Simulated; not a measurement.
# BeVBr2O (model structure): convergence and level of theory in optics, part 2 of 2

How far do the settings move the optical read-outs of BeVBr2O (model structure)? The cell was made here by substitution or stacking, whether or not such a phase is known.

DFT, PBE+U, plane-wave PAW, default files, scalar-relativistic, independent-particle optical response without local fields.

So far. Step 4 (Functional LDA): The static polarisability goes from 1.68 to 1.77 Å, the least direct gap goes from 2.70 to 2.35 eV, the onset goes from 3.68 to 3.33 eV and the strongest peak stays at 7.36 eV, at about the same cost. Step 5 (Settings drawn wide): The static polarisability stays at 1.68 Å, the least direct gap stays at 2.70 eV, the onset stays at 3.68 eV and the strongest peak stays at 7.36 eV, at about the same cost.

## 6. A changed input

In this try the input is made faulty on purpose, to show what that does.

input.yaml

```yaml
crystal:
  lattice:
    - [4.4465857911, -0.0001812888, 0.0]
    - [0.0001341214, 3.2834713749, 0.0]
    - [0.0, 0.0, 18.95]
  atoms:
    - { symbol: Br, position: [8.2412e-06, 0.0001167273, 0.3958450822] }
    - { symbol: Br, position: [1.38948e-05, 0.0001167967, 0.6041549178] }
    - { symbol: V, position: [1.1068e-05, 0.500116762, 0.5], spin: 2.0 }
    - { symbol: O, position: [0.500011068, 0.500116762, 0.5] }
    - { symbol: Be, position: [0.500011068, 0.000116762, 0.5] }
magnetization:
  spin_polarized: true
kpoints:
  mp_grid: { grid: [6, 8, 1] }
scf:
  occupations: { method: gaussian, width: 0.02 }
  max_iter: 60
hamiltonian:
  xc: pbe
  pseudopotentials: { kind: paw }
  hubbard: [{ species: V, l: d, u_eff: 3.25 }]
output:
  optics:
    e_range: [0, 12]
    de: 0.05
    sigma: 0.05
    nscf_kmesh: { grid: [8, 12, 1] }
    bands: { spectra_wanted_up_to: 12 }
    scissors: -12.0
```

On the command line:

```console
dft run input.yaml --threads 4 --pin off --max-ram 8192MiB --backend cpu --events-out ev --progress --plain --runs-dir out
```

Numbers of over 12 decimals in the logs are rounded to 6 here.

Log:

```text
Warning: the atoms were moved onto the symmetric positions of the space group found under crystal.symmetry.tolerance 1.0e-5 (fractional; no operation is sought that the atoms, as they stand in a round, miss by more than twice it, and no atom is moved by as much as it), and the run uses the moved positions. Before a round's move an operation carried an atom to 2.51e-5 Å from where it should land, the largest such dist [...]
Br: projections on atomic orbitals take those of the free atom [Ar 3d10] 4s2 4p5, of charge +0.00 (hamiltonian.pseudopotentials.projection_atoms); the dataset's partial waves leave at most 2.8e-6 of an orbital's norm unspanned inside its sphere
V: projections on atomic orbitals take those of the free atom [Ne] 3s2 3p6 3d3 4s2, of charge +0.00 (hamiltonian.pseudopotentials.projection_atoms); the dataset's partial waves leave at most 5.8e-7 of an orbital's norm unspanned inside its sphere
O: projections on atomic orbitals take those of the free atom [He] 2s2 2p4, of charge +0.00 (hamiltonian.pseudopotentials.projection_atoms); the dataset's partial waves leave at most 1.9e-8 of an orbital's norm unspanned inside its sphere
Be: projections on atomic orbitals take those of the free atom [He] 2s2, of charge +0.00 (hamiltonian.pseudopotentials.projection_atoms); the dataset's partial waves leave at most 1.1e-9 of an orbital's norm unspanned inside its sphere
Engine: dft, aarch64-unknown-linux-gnu
Pseudopotentials: kind: paw
Pseudopotential: Br, paw, valence charge 7, recommended cutoff 420 eV (normal), Br.paw
Pseudopotential: V, paw, valence charge 13, recommended cutoff 420 eV (normal), V.paw
Pseudopotential: O, paw, valence charge 6, recommended cutoff 420 eV (normal), O.paw
Pseudopotential: Be, paw, valence charge 2, recommended cutoff 420 eV (normal), Be.paw
Functional definition: PBE
  parameter kappa = 0.804
  parameter beta = 0.066725
  exchange = pbe_x(kappa = kappa, mu = beta*pi^2/3)
  correlation = pbe_c(beta = beta)
Crystal: 5 atoms, lattice volume = 276.674 Å³
Basis set: ecut = 420 eV, 5443 PW (Γ)
Bands: 24, of which v1, the nominal top of the filled ones, is band 18 counted from 1 (17 counted from 0)
Symmetry: 8 space group operations
Space group: Pmmm (ITA 47), of the structure as read, at distance tolerance 6.5e-5 Å
Magnetic group: BNS 47.249 (UNI 347), of the structure as read, at distance tolerance 6.5e-5 Å
k-points: 20 of 48
Non-local potential: Br, projectors of the file, l = 0: 2, l = 1: 2, l = 2: 2
Non-local potential: V, projectors of the file, l = 0: 3, l = 1: 2, l = 2: 3, l = 3: 1
Non-local potential: O, projectors of the file, l = 0: 2, l = 1: 2, l = 2: 1
Non-local potential: Be, projectors of the file, l = 0: 2, l = 1: 2, l = 2: 1
[...]
WARN: output.optics: the band pass at 134 bands failed: optics analysis refused: output.optics.scissors = -12 eV cannot be applied: the least direct gap is 2.703653 eV, at k = (0.000000, 0.000000, 0.000000) in fractional coordinates (k-point 0, solve channel 0, both counted from 0), and the shift would move that transition to zero photon energy or below. Give a shift above -2.703653 eV, or none. The run goes on with spectra that are summed over 24 bands without it; where that sum gives spectra that were to be completed, the notice optics_band_completion says what they give
NSCF: frozen V_eff on 35 k-points
WARN: output.optics: not made: optics analysis refused: output.optics.scissors = -12 eV cannot be applied: the least direct gap is 2.703653 eV, at k = (0.000000, 0.000000, 0.000000) in fractional coordinates (k-point 0, solve channel 0, both counted from 0), and the shift would move that transition to zero photon energy or below. Give a shift above -2.703653 eV, or none. The run goes on to what it still can, and will not end as completed
SCF converged after 16 iterations
Magnetization: 3.0000 μB (19.0000 up, 16.0000 down)
Absolute magnetization: 3.1073 μB (∫|ρ↑−ρ↓|, with the PAW one-centre terms)
Spin contamination: 0.0142 ħ² per cell (⟨S²⟩ above its minimum at these occupations)
Per-site moments (μB) at R_I (Å): [(0.00852327, 1.059003), (0.00852327, 1.059003), (2.251374, 0.917108), (0.010326, 0.677216), (0.00615317, 0.677216)]
Free energy (F): -9140.871735 eV
Harris-Foulkes:  -9140.871735 eV  (|F-HF|=1.64e-11)
Internal energy: -9140.871735 eV  (E = F + TS)
E sigma→0 (E₀):  -9140.871735 eV
Fermi energy:    -0.821758 eV
--- Per-component energies (eV) ---
  E_band       = -574.170070
  E_kinetic    = 794.941128
  E_local      = -16147.907368  (includes V_loc(G=0)·N_el)
  E_nonlocal   = 154.065919
  E_hartree    = 7687.997392
  E_xc         = -750.114214
  E_vxc        = -483.552283  (∫ρ·V_xc dr)
  E_hubbard    = 1.201284  (on-site DFT+U / exact-exchange correction)
  E_vhub       = -3.641482  (the Hubbard potential's part of the band-sum identity)
  E_paw        = -5828.022648  (= ΣΔE_a)
  E_vpaw       = -264.073477  (= ΣTr[D̂ρ^β])
  E_aug_tail   = 0.002759  (compensation charges beyond the density's cutoff)
  E_ewald      = 4946.964013
  E_smearing   = -0.000000  (= −TS)
  E_closure    = 0.000000  (closes the sum)
  Σ components = -9140.871735   (vs F -9140.871735, Δ=0.00e0)
--- Band table (eV; the first three rows and the last of 40) ---
  k-point 0 ↑: bands = [... 14 lower, -3.6320, -3.3689, -3.0533, -2.4808, -2.1932, 0.5105, 1.4173, 1.6518, ... 2 higher]
  k-point 1 ↑: bands = [... 14 lower, -4.0233, -3.5529, -2.9952, -2.6674, -2.2637, 0.6736, 1.1715, 1.9043, ... 2 higher]
  k-point 2 ↑: bands = [... 14 lower, -4.5312, -3.9397, -2.8032, -2.5170, -2.4942, 0.9709, 1.1616, 2.4032, ... 2 higher]
  k-point 19 ↓: bands = [... 14 lower, -4.4032, -3.9075, 1.9665, 2.0929, 2.9838, 3.1113, 3.1851, 3.3461, ... 2 higher]
Occupation matrices written to <dir>
Error: optics analysis refused: output.optics.scissors = -12 eV cannot be applied: the least direct gap is 2.703653 eV, at k = (0.000000, 0.000000, 0.000000) in fractional coordinates (k-point 0, solve channel 0, both counted from 0), and the shift would move that transition to zero photon energy or below. Give a shift above -2.703653 eV, or none
```

Elapsed: 43 s, on 4 threads of Arm Neoverse V2, shared host; peak memory 1.6 GiB.

The run ended with an error after its SCF cycle had converged; no result of it is taken.

The program's message: “Error: optics analysis refused: output.optics.scissors = -12 eV cannot be applied: the least direct gap is 2.703653 eV, at k = (0.000000, 0.000000, 0.000000) in fractional coordinates (k-point 0, solv …”

The fault put into the input: a negative scissors shift larger than the direct gap (output.optics.scissors = -12.0).

The base run's input doesn't have this fault.

## 7. Line width, 0.2 eV

Only the lines' width or shape changes, not the transitions.

Edit input.yaml of step 6 so:

```diff
@@ -17,3 +17,2 @@
   occupations: { method: gaussian, width: 0.02 }
-  max_iter: 60
 hamiltonian:
@@ -26,5 +25,4 @@
     de: 0.05
-    sigma: 0.05
+    sigma: 0.2
     nscf_kmesh: { grid: [8, 12, 1] }
     bands: { spectra_wanted_up_to: 12 }
-    scissors: -12.0
```

Log:

```text
[...]
Crystal: 5 atoms, lattice volume = 276.674 Å³
Basis set: ecut = 420 eV, 5443 PW (Γ)
Bands: 24, of which v1, the nominal top of the filled ones, is band 18 counted from 1 (17 counted from 0)
[...]
k-points: 20 of 48
[...]
SCF 1 converged in 16 iterations: F = -9140.871735 eV  dr2 = 1.40e-12
[...]
SCF converged after 16 iterations
Magnetization: 3.0000 μB (19.0000 up, 16.0000 down)
[...]
Free energy (F): -9140.871735 eV
[...]
Fermi energy:    -0.821758 eV
[...]
(head of the table of spectra)
# eps_inf(xx yy zz) = 2.117276 2.264732 2.304900
# eps_inf_bands = all
# eps_inf_summed_bands(xx yy zz) = 2.078532 2.233943 2.267551
# eps_inf_completed(xx yy zz) = 2.117276 2.264732 2.304900
# k_sum = mesh_cells
# eps2_relative_error = 0.0005
# eps_inf_relative_error = 0.0046
# f_sum_n_eff(xx yy zz) = 22.039998 23.360364 21.844540 of n_electrons = 35.000000
# f_sum_n_eff_momentum_only(xx yy zz) = 19.733456 20.893921 19.437369
# n_bands = 60
# n_bands_set_by = photon_energy
# valid_up_to_ev = 16.344375
# evaluated_top_ev = 84.600000
# all_electron_strengths = true
# band_completion = completed
# lanczos_steps = 9
# wanted_up_to_ev = 12.000000
# change_inside_cells = 0.0011 (estimated)
```

The job ended after 64 s (4 threads; peak memory 1.8 GiB; 4.1 min of CPU time).

Numbers from this step:

| Property | Result |
| --- | --- |
| static polarisability along x | 1.685 Å |
| onset (0.5 % absorbance, or the direct gap if higher) | 3.742 eV |
| strongest absorbance peak | 7.311 eV |
| peak absorbance | 12.39 % |
| bands summed | 60 |
| spectra valid up to | 16.34 eV |
| program's estimate of the k-sum error in Im epsilon | 0.05 % |
| electrons in the f-sum | 22.04 |

The absorbance of the free sheet, E ∥ x has structure finer than the step of the table below, so its rows give means over 0.25 eV, whole bins alone (the curve runs from 0 to 12 eV). Peaks (eV: height): base run 5.350: 7.87, 6.500: 11.1, 7.350: 13.7, 9.150: 11.2, 10.550: 10.8, 11.150: 11.1, 11.700: 13.5; line width, 0.2 eV 7.300: 12.4, 9.150: 10.1, 11.700: 12.1.

The runs together, line E ∥ x. The absorbance of the free sheet, E ∥ x by photon energy; means over each step:

```csv
photon energy (eV),base run (%),"line width, 0.2 eV (%)"
2.75,0,9.2e-5
3.00,6.8e-4,0.00138
3.25,0.00639,0.0138
3.50,0.0694,0.150
3.75,0.620,0.488
4.00,0.594,0.860
4.25,2.18,2.21
4.50,4.15,3.97
4.75,4.85,4.68
5.00,4.37,4.65
5.25,5.94,5.80
5.50,6.51,6.61
5.75,7.55,7.45
6.00,8.38,8.39
6.25,8.90,9.06
6.50,10.1,9.89
6.75,10.0,9.99
7.00,10.3,10.7
7.25,12.6,12.1
7.50,11.4,11.5
7.75,9.99,10.1
8.00,9.70,9.71
8.25,9.70,9.16
8.50,6.11,6.78
8.75,6.01,6.55
9.00,9.56,9.14
9.25,10.1,9.77
9.50,8.76,8.96
9.75,8.57,8.61
10.00,8.31,8.26
10.25,8.03,8.46
10.50,10.1,9.53
10.75,8.69,9.00
11.00,8.91,9.05
11.25,9.77,9.95
11.50,11.4,11.3
11.75,12.3,11.9
```

The static polarisability stays at 1.68 Å, the least direct gap stays at 2.70 eV, the onset goes from 3.68 to 3.74 eV and the strongest peak goes from 7.36 to 7.31 eV, at about the same cost.

## 8. Biaxial strain, x -2.0 %, y -2.0 %

Deforming the cell changes overlaps and with them gaps and oscillator strengths.

Edit input.yaml of step 7 so:

```diff
@@ -2,4 +2,4 @@
   lattice:
-    - [4.4465857911, -0.0001812888, 0.0]
-    - [0.0001341214, 3.2834713749, 0.0]
+    - [4.3576540753, -0.000177663, 0.0]
+    - [0.0001314389, 3.2178019474, 0.0]
     - [0.0, 0.0, 18.95]
@@ -25,4 +25,4 @@
     de: 0.05
-    sigma: 0.2
-    nscf_kmesh: { grid: [8, 12, 1] }
+    sigma: 0.05
+    nscf_kmesh: { grid: [10, 12, 1] }
     bands: { spectra_wanted_up_to: 12 }
```

Log:

```text
[...]
Crystal: 5 atoms, lattice volume = 265.718 Å³
Basis set: ecut = 420 eV, 5191 PW (Γ)
Bands: 24, of which v1, the nominal top of the filled ones, is band 18 counted from 1 (17 counted from 0)
[...]
k-points: 20 of 48
[...]
SCF 1 converged in 16 iterations: F = -9140.825518 eV  dr2 = 5.13e-13
[...]
SCF converged after 16 iterations
Magnetization: 3.0000 μB (19.0000 up, 16.0000 down)
[...]
Free energy (F): -9140.825518 eV
[...]
Fermi energy:    -0.584316 eV
[...]
(head of the table of spectra)
# eps_inf(xx yy zz) = 2.134739 2.319782 2.358412
# eps_inf_bands = all
# eps_inf_summed_bands(xx yy zz) = 2.091451 2.286070 2.317508
# eps_inf_completed(xx yy zz) = 2.134739 2.319782 2.358412
# k_sum = mesh_cells
# eps2_relative_error = 0.0016
# eps_inf_relative_error = 0.0047
# f_sum_n_eff(xx yy zz) = 21.799020 23.228924 21.677113 of n_electrons = 35.000000
# f_sum_n_eff_momentum_only(xx yy zz) = 19.443056 20.780611 19.258811
# n_bands = 57
# n_bands_set_by = photon_energy
# valid_up_to_ev = 15.998844
# evaluated_top_ev = 83.150000
# all_electron_strengths = true
# band_completion = completed
# lanczos_steps = 9
# wanted_up_to_ev = 12.000000
# change_inside_cells = 0.0011 (estimated)
```

Run time: 71 s. Hardware: 4 threads; peak memory 1.9 GiB.

This step gave:

* absolute magnetization: 3.098 μB
* site moments: 0.01143, 0.01143, 2.203, 0.01418, 0.007004 μB
* static polarisability along x: 1.711 Å
* onset (0.5 % absorbance, or the direct gap if higher): 3.830 eV
* strongest absorbance peak: 7.365 eV
* peak absorbance: 13.71 %
* least direct gap on the mesh: 2.646 eV
* bands summed: 57
* spectra valid up to: 16.00 eV
* program's estimate of the k-sum error in Im epsilon: 0.16 %
* electrons in the f-sum: 21.80

The atoms keep their fractional positions in the strained cell; they aren't relaxed.

The absorbance of the free sheet, E ∥ x has structure finer than the step of the table below, so its rows give means over 0.25 eV, whole bins alone (the curve runs from 0 to 12 eV). Peaks (eV: height): base run 5.350: 7.87, 6.500: 11.1, 7.350: 13.7, 9.150: 11.2, 10.550: 10.8, 11.150: 11.1, 11.700: 13.5; biaxial strain, x -2.0 %, y -2.0 % 6.500: 10.9, 7.350: 13.6, 7.700: 13.5, 8.150: 12.2, 9.350: 12.9, 10.900: 10.9, 11.350: 10.8.

The runs together, line E ∥ x. Absorbance of the free sheet, E ∥ x against photon energy; means over each step:

```csv
photon energy (eV),base run (%),"biaxial strain, x -2.0 %, y -2.0 % (%)"
3.00,6.8e-4,0.00109
3.25,0.00639,0.00611
3.50,0.0694,0.0248
3.75,0.620,0.274
4.00,0.594,0.970
4.25,2.18,1.67
4.50,4.15,3.49
4.75,4.85,4.62
5.00,4.37,4.53
5.25,5.94,5.49
5.50,6.51,6.69
5.75,7.55,6.99
6.00,8.38,8.49
6.25,8.90,9.13
6.50,10.1,9.92
6.75,10.0,9.99
7.00,10.3,9.32
7.25,12.6,10.2
7.50,11.4,12.4
7.75,9.99,12.4
8.00,9.70,11.0
8.25,9.70,11.6
8.50,6.11,8.70
8.75,6.01,5.71
9.00,9.56,6.84
9.25,10.1,11.6
9.50,8.76,9.96
9.75,8.57,9.51
10.00,8.31,8.98
10.25,8.03,9.10
10.50,10.1,9.49
10.75,8.69,9.89
11.00,8.91,10.1
11.25,9.77,9.66
11.50,11.4,9.68
11.75,12.3,11.7
```

The static polarisability goes from 1.68 to 1.71 Å, the least direct gap goes from 2.70 to 2.65 eV, the onset goes from 3.68 to 3.83 eV and the strongest peak stays at 7.36 eV, at about the same cost.

## 9. Runs side by side

Missteps, static runs and runs along another axis are left out of this table.

Times are for 4 threads of Arm Neoverse V2, shared host. The runs compared:

```csv
no.,run,static polarisability along x (Å),"onset (0.5 % absorbance, or the direct gap if higher) (eV)",least direct gap on the mesh (eV),strongest absorbance peak (eV),time,memory (GiB)
1,spectrum,1.684,3.684,2.704,7.364,62 s,1.8
2,functional LDA,1.768,3.327,2.353,7.359,64 s,1.8
3,settings drawn wide,1.684,3.684,2.704,7.364,64 s,1.8
4,"line width, 0.2 eV",1.685,3.742,2.704,7.311,64 s,1.8
5,"biaxial strain, x -2.0 %, y -2.0 %",1.711,3.830,2.646,7.365,71 s,1.9
```

## 10. Outcome

- static polarisability along x: 1.68 Å
- onset (0.5 % absorbance, or the direct gap if higher): 3.68 eV
- strongest absorbance peak: 7.36 eV
- peak absorbance: 13.8 %

**Reading.** The static polarisability, missteps apart, moves most in “functional LDA” (+5 %) and “biaxial strain, x -2.0 %, y -2.0 %” (+2 %). It changes by under 1 % in “line width, 0.2 eV” and “settings drawn wide”. The absorbance passes 0.5 % only at 3.68 eV, 0.98 eV above the least direct gap: the lowest transitions are weak or forbidden for this polarisation, or few states take part. Across the runs of step 9 the static polarisability along x runs from 1.68 Å (spectrum) to 1.77 Å (functional LDA). Excitons and phonon-assisted transitions are missing, and so are local fields. In the base run ε includes the program's bounded estimate of what the bands above those summed add. The magnetic state comes from one start and need not be the lowest. In the base run the cell is 18.9 Å high, and the in-plane polarisability is (ε − 1) times that height over 4π; a run in another cell uses its own height.

[Logs are printed without paths, hosts, clocks, repeated set-up lines and the standing remarks that a program may print on its own settings, such as how far it seeks lower states.]

[Hosts, paths, dates, database ids (printed as entryN), source tags and the programs' standing remarks are cut or masked in the printed files.]
